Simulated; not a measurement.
# LaTiO3 (Pm-3m): following an unstable mode, part 3 of 3

Aim: this structure of LaTiO3 (Pm-3m) is to be tested for unstable modes, and one is followed downhill.

DFT PBEsol, scalar-relativistic, plane waves, PAW; PAW set soft_1.

So far. Step 5 (Energy along the mode, all amplitudes (two of the runs …): The lowest of the steps tried is at 0.32 Å, 17.5 meV/atom below the parent; the bottom of the well need not coincide with a step. Step 7 (The new phase in its own primitive cell): The largest force component left is 0.032 meV/Å and the pressure is 0.000 GPa, within the tolerances set. The cell now holds 11.93 Å³/atom. The relaxed cell has a = 5.479, c = 7.948 Å (conventional setting).

## 8. Modes of the new phase, k-mesh 10×10×10

A relaxed structure may still be a saddle point, so its zone-centre modes are computed. No field response is asked, since the mesh shows no gap.

File input.yaml:

```yaml
crystal:
  lattice:
    - [-2.7395403008, 2.7395403008, 3.9737979786]
    - [2.7395403008, -2.7395403008, 3.9737979786]
    - [2.7395403008, 2.7395403008, -3.9737979786]
  atoms:
    - { symbol: La, position: [0.75, 0.25, 0.5] }
    - { symbol: La, position: [0.25, 0.75, 0.5] }
    - { symbol: Ti, position: [0.0, 0.0, 0.0] }
    - { symbol: Ti, position: [0.5, 0.5, 0.0] }
    - { symbol: O, position: [0.6997162013, 0.1997162013, 0.8994324026] }
    - { symbol: O, position: [0.3002837987, 0.8002837987, 0.1005675973] }
    - { symbol: O, position: [0.8002837987, 0.6997162013, 0.5] }
    - { symbol: O, position: [0.1997162013, 0.3002837987, 0.5] }
    - { symbol: O, position: [0.25, 0.25, 0.0] }
    - { symbol: O, position: [0.75, 0.75, 0.0] }
kpoints:
  mp_grid: { grid: [10, 10, 10] }
hamiltonian:
  xc: pbesol
  pseudopotentials: { kind: paw, paw: { folder: soft_1 }, xc_functional: pbe }
scf:
  occupations: { method: methfessel_paxton, width: 0.2 }
output:
  eigenvalues: true
phonons:
  method: dfpt
```

Launch:

```
$ dft run input.yaml --threads 4 --pin off --max-ram 10240MiB --backend cpu --events-out ev --progress --plain --runs-dir out
```

Numbers of over 12 decimals in the logs are rounded to 6 here.

The program printed:

```text
Engine: dft, x86_64-unknown-linux-gnu
Pseudopotentials: kind: paw
Pseudopotential: La, paw, valence charge 11, recommended cutoff 420 eV (normal), soft_1/La.paw
Pseudopotential: Ti, paw, valence charge 12, recommended cutoff 420 eV (normal), soft_1/Ti.paw
Pseudopotential: O, paw, valence charge 6, recommended cutoff 420 eV (normal), soft_1/O.paw
Functional definition: PBEsol
  exchange = pbesol_x
  correlation = pbesol_c
Crystal: 10 atoms, lattice volume = 119.295 Å³
Basis set: ecut = 420 eV, 2317 PW (Γ), exchange–correlation on 80×80×80 points (8 copies of the dense FFT grid, shifted against one another)
Bands: 51, of which v1, the nominal top of the filled ones, is band 41 counted from 1 (40 counted from 0)
Symmetry: 16 space group operations
k-points: 504 of 1000 (irreducible under 1 space group operation, time reversal used)
Non-local potential: La, projectors of the file, l = 0: 3, l = 1: 2, l = 2: 2, l = 3: 3
Non-local potential: Ti, projectors of the file, l = 0: 3, l = 1: 2, l = 2: 3, l = 3: 1
Non-local potential: O, projectors of the file, l = 0: 2, l = 1: 2, l = 2: 1
PAW form: soft (Blöchl's): semilocal exchange-correlation on the pseudo side does not see the compensation charge
PAW frozen core: La, regenerated for the run's functional, and the local potential with it (the file was generated under x = pbe(κ = 0.804, μ = 0.219515), c = pbe(β = 0.066725))
PAW frozen core: Ti, regenerated for the run's functional, and the local potential with it (the file was generated under x = pbe(κ = 0.804, μ = 0.219515), c = pbe(β = 0.066725))
PAW frozen core: O, regenerated for the run's functional, and the local potential with it (the file was generated under x = pbe(κ = 0.804, μ = 0.219515), c = pbe(β = 0.066725))
PAW one-centre angular grid: La, 590 points (default); XC on 64 Gauss nodes
PAW one-centre angular grid: Ti, 590 points (default); XC on 64 Gauss nodes
PAW one-centre angular grid: O, 110 points (default); XC on 64 Gauss nodes
Initial density: superposition of atomic densities (chi_scale 0.1, normalization cell, long waves kept (reshape's long-wave potential 0.00 eV rms))
Initial wavefunctions: pseudopotential atomic-orbital guess
Functional: x = pbesol(κ = 0.804, μ = 0.123457), c = pbesol(β = 0.046)
SCF iter   1: F=—  HF=-20654.027623 eV  |F-HF|=—  |Δ(HF+E_count)|=         —  Δρ=6.45e-2  dr2=4.52e0  ethr=3.10e-3  ⟨swp⟩=4.4  Hψ=174462  notcnv=0
automatic band count: the SCF goes on with 61 bands, as 51 were too few: the levels above may hold too much charge
preconditioner: auto → Kerker (q_TF=auto, 2.563 Å⁻¹)  [metal: Δε(μ)=0.003 eV  Ē_g=11.016 eV  σ=0.200 eV  W_gap=0.01  n_scr=26 (ndim 8)  ℏωp=26.8 eV  f_vac=0.000  D(μ)=7.22/eV (n_scr^D=64)]
SCF iter   2: F=—  HF=-20653.786701 eV  |F-HF|=—  |Δ(HF+E_count)|=   2.41e-1  S|Δr|=    0.00e0  Δρ=3.33e-2  dr2=1.72e0  ethr=3.10e-3  ⟨swp⟩=2.1  Hψ=53879  notcnv=0  defer=320
SCF iter   3: F=—  HF=-20653.729627 eV  |F-HF|=—  |Δ(HF+E_count)|=   5.71e-2  S|Δr|=    0.00e0  Δρ=1.91e-2  dr2=6.72e-1  ethr=2.10e-3  ⟨swp⟩=2.1  Hψ=35909  notcnv=0  defer=320
SCF iter   4: F=—  HF=-20653.626421 eV  |F-HF|=—  |Δ(HF+E_count)|=   1.03e-1  S|Δr|=    0.00e0  Δρ=6.36e-3  dr2=6.01e-2  ethr=8.20e-4  ⟨swp⟩=2.0  Hψ=41717  notcnv=0  defer=484
SCF iter   5: F=—  HF=-20653.613919 eV  |F-HF|=—  |Δ(HF+E_count)|=   1.25e-2  S|Δr|=    0.00e0  Δρ=1.80e-3  dr2=5.43e-3  ethr=7.32e-5  ⟨swp⟩=2.1  Hψ=56610  notcnv=0  defer=503
SCF iter   6: F=—  HF=-20653.612941 eV  |F-HF|=—  |Δ(HF+E_count)|=   9.78e-4  S|Δr|=    0.00e0  Δρ=4.54e-4  dr2=2.63e-4  ethr=6.63e-6  ⟨swp⟩=2.4  Hψ=46073  notcnv=0  defer=503
SCF iter   7: F=—  HF=-20653.612918 eV  |F-HF|=—  |Δ(HF+E_count)|=   2.33e-5  S|Δr|=    0.00e0  Δρ=1.42e-4  dr2=2.44e-5  ethr=3.21e-7  ⟨swp⟩=2.1  Hψ=42529  notcnv=0  defer=503
SCF iter   8: F=—  HF=-20653.612919 eV  |F-HF|=—  |Δ(HF+E_count)|=   4.03e-7  S|Δr|=    0.00e0  Δρ=4.92e-5  dr2=2.40e-6  ethr=2.98e-8  ⟨swp⟩=2.0  Hψ=46912  notcnv=0  defer=503
SCF iter   9: F=—  HF=-20653.612918 eV  |F-HF|=—  |Δ(HF+E_count)|=   5.68e-7  S|Δr|=    0.00e0  Δρ=1.38e-5  dr2=4.36e-7  ethr=2.93e-9  ⟨swp⟩=2.0  Hψ=47572  notcnv=0  defer=499
SCF iter  10: F=—  HF=-20653.612918 eV  |F-HF|=—  |Δ(HF+E_count)|=   8.82e-8  S|Δr|=    0.00e0  Δρ=5.13e-6  dr2=5.17e-8  ethr=5.31e-10  ⟨swp⟩=2.1  Hψ=43138  notcnv=0  defer=499
SCF iter  11: F=—  HF=-20653.612918 eV  |F-HF|=—  |Δ(HF+E_count)|=   1.30e-8  S|Δr|=    0.00e0  Δρ=1.44e-6  dr2=2.97e-9  ethr=6.31e-11  ⟨swp⟩=2.0  Hψ=43152  notcnv=0  defer=499
SCF iter  12: F=—  HF=-20653.612918 eV  |F-HF|=—  |Δ(HF+E_count)|=  4.84e-10  S|Δr|=    0.00e0  Δρ=5.50e-7  dr2=3.79e-10  ethr=3.62e-12  ⟨swp⟩=2.0  Hψ=46826  notcnv=0  defer=499
SCF iter  13: F=—  HF=-20653.612918 eV  |F-HF|=—  |Δ(HF+E_count)|=  4.00e-11  S|Δr|=    0.00e0  Δρ=1.32e-7  dr2=1.41e-11  ethr=1.00e-12  ⟨swp⟩=2.7  Hψ=45037  notcnv=0  defer=499
SCF iter  14: F=-20653.612918 eV  HF=-20653.612918 eV  |F-HF|=3.64e-12  |Δ(HF+E_count)|=  3.64e-12  S|Δr|=    0.00e0  Δρ=2.32e-8  dr2=3.38e-13  ethr=1.00e-12  ⟨swp⟩=12.1  Hψ=132463  notcnv=0
SCF 1 converged in 14 iterations: F = -20653.612918 eV  dr2 = 3.38e-13
[...]
DFPT response loops at Γ: preconditioner auto → Kerker (q_TF=auto, 2.563 Å⁻¹) (partly filled bands, converged f_vac=0.000); β = 1.00, the filter's whole step (`scf.mixing.beta` (0.50) is not read by the response loops under this deck's `scf.mixing.preconditioner`; to damp them name `kerker` or `kerker_dos`, under which they read `scf.mixing.beta`, and type it under 1.00, their step now; both keys bind the ground state too); Broyden in place of MSR1
the response loops of the zone centre start from zero, take more passes and end by a threshold: the memory limit or budget leaves too little room for the subspace of the ground state's own states beside the solves, or none could be made (phonons.method)
```

Wall time 8.2 min (4 threads of Intel Xeon 6975P-C (Granite Rapids), shared host); peak memory 8.2 GiB.

The run was cut off at the time limit after its SCF cycle had converged; no result of it is taken.

The program's message: “Warning:”

## 9. Results

| Property | Result |
| --- | --- |
| unstable mode of the parent | q = (-0.5, -0.5, -0.5), 146i cm⁻¹ |
| depth at the lowest point sampled | 17.5 meV/atom |
| largest atomic shift at that point | 0.32 Å |
| space group reached (within 0.01 Å) | I4/mcm |
| energy gained over the parent (first relaxation, on the mesh of the frozen mode) | 21.8 meV/atom |
| volume per atom, phase reached | 11.9 Å³ |

Along this mode the structure falls into I4/mcm, 21.8 meV/atom below the parent. At the parent's cell the well is 17.50 meV/atom deep on the steps tried, with its lowest point at a shift of 0.32 Å. Relaxing atoms and cell changes the gain by +4.29 meV/atom against the lowest step (energies at zero smearing). The modes of the phase reached were not computed on this path. Of the 2 patterns followed to their end from this parent, this one reaches the lowest energy. Another end point lies within 1 meV/atom; how such a difference moves with mesh and cutoff was not tested. Each path keeps the symmetry of its pattern, so a lower phase may lie along a pattern not tried. With no gap, or one that is small against the smearing, the frequencies hang on the k mesh and the smearing, most of all near Kohn anomalies. The phonon runs are without spin polarisation, although the cell has an odd electron count. Spin-orbit coupling is left out, which can matter for the heavy elements here. The PAW files were made for PBE and serve the other functionals too. A phonon run warned that its eigensolver left some bands unconverged in a pass.

[Logs are printed without paths, hosts, clocks, repeated set-up lines and the standing remarks that a program may print on its own settings, such as how far it seeks lower states.]

[Hosts, paths, dates, database ids (printed as entryN), source tags and the programs' standing remarks are cut or masked in the printed files.]
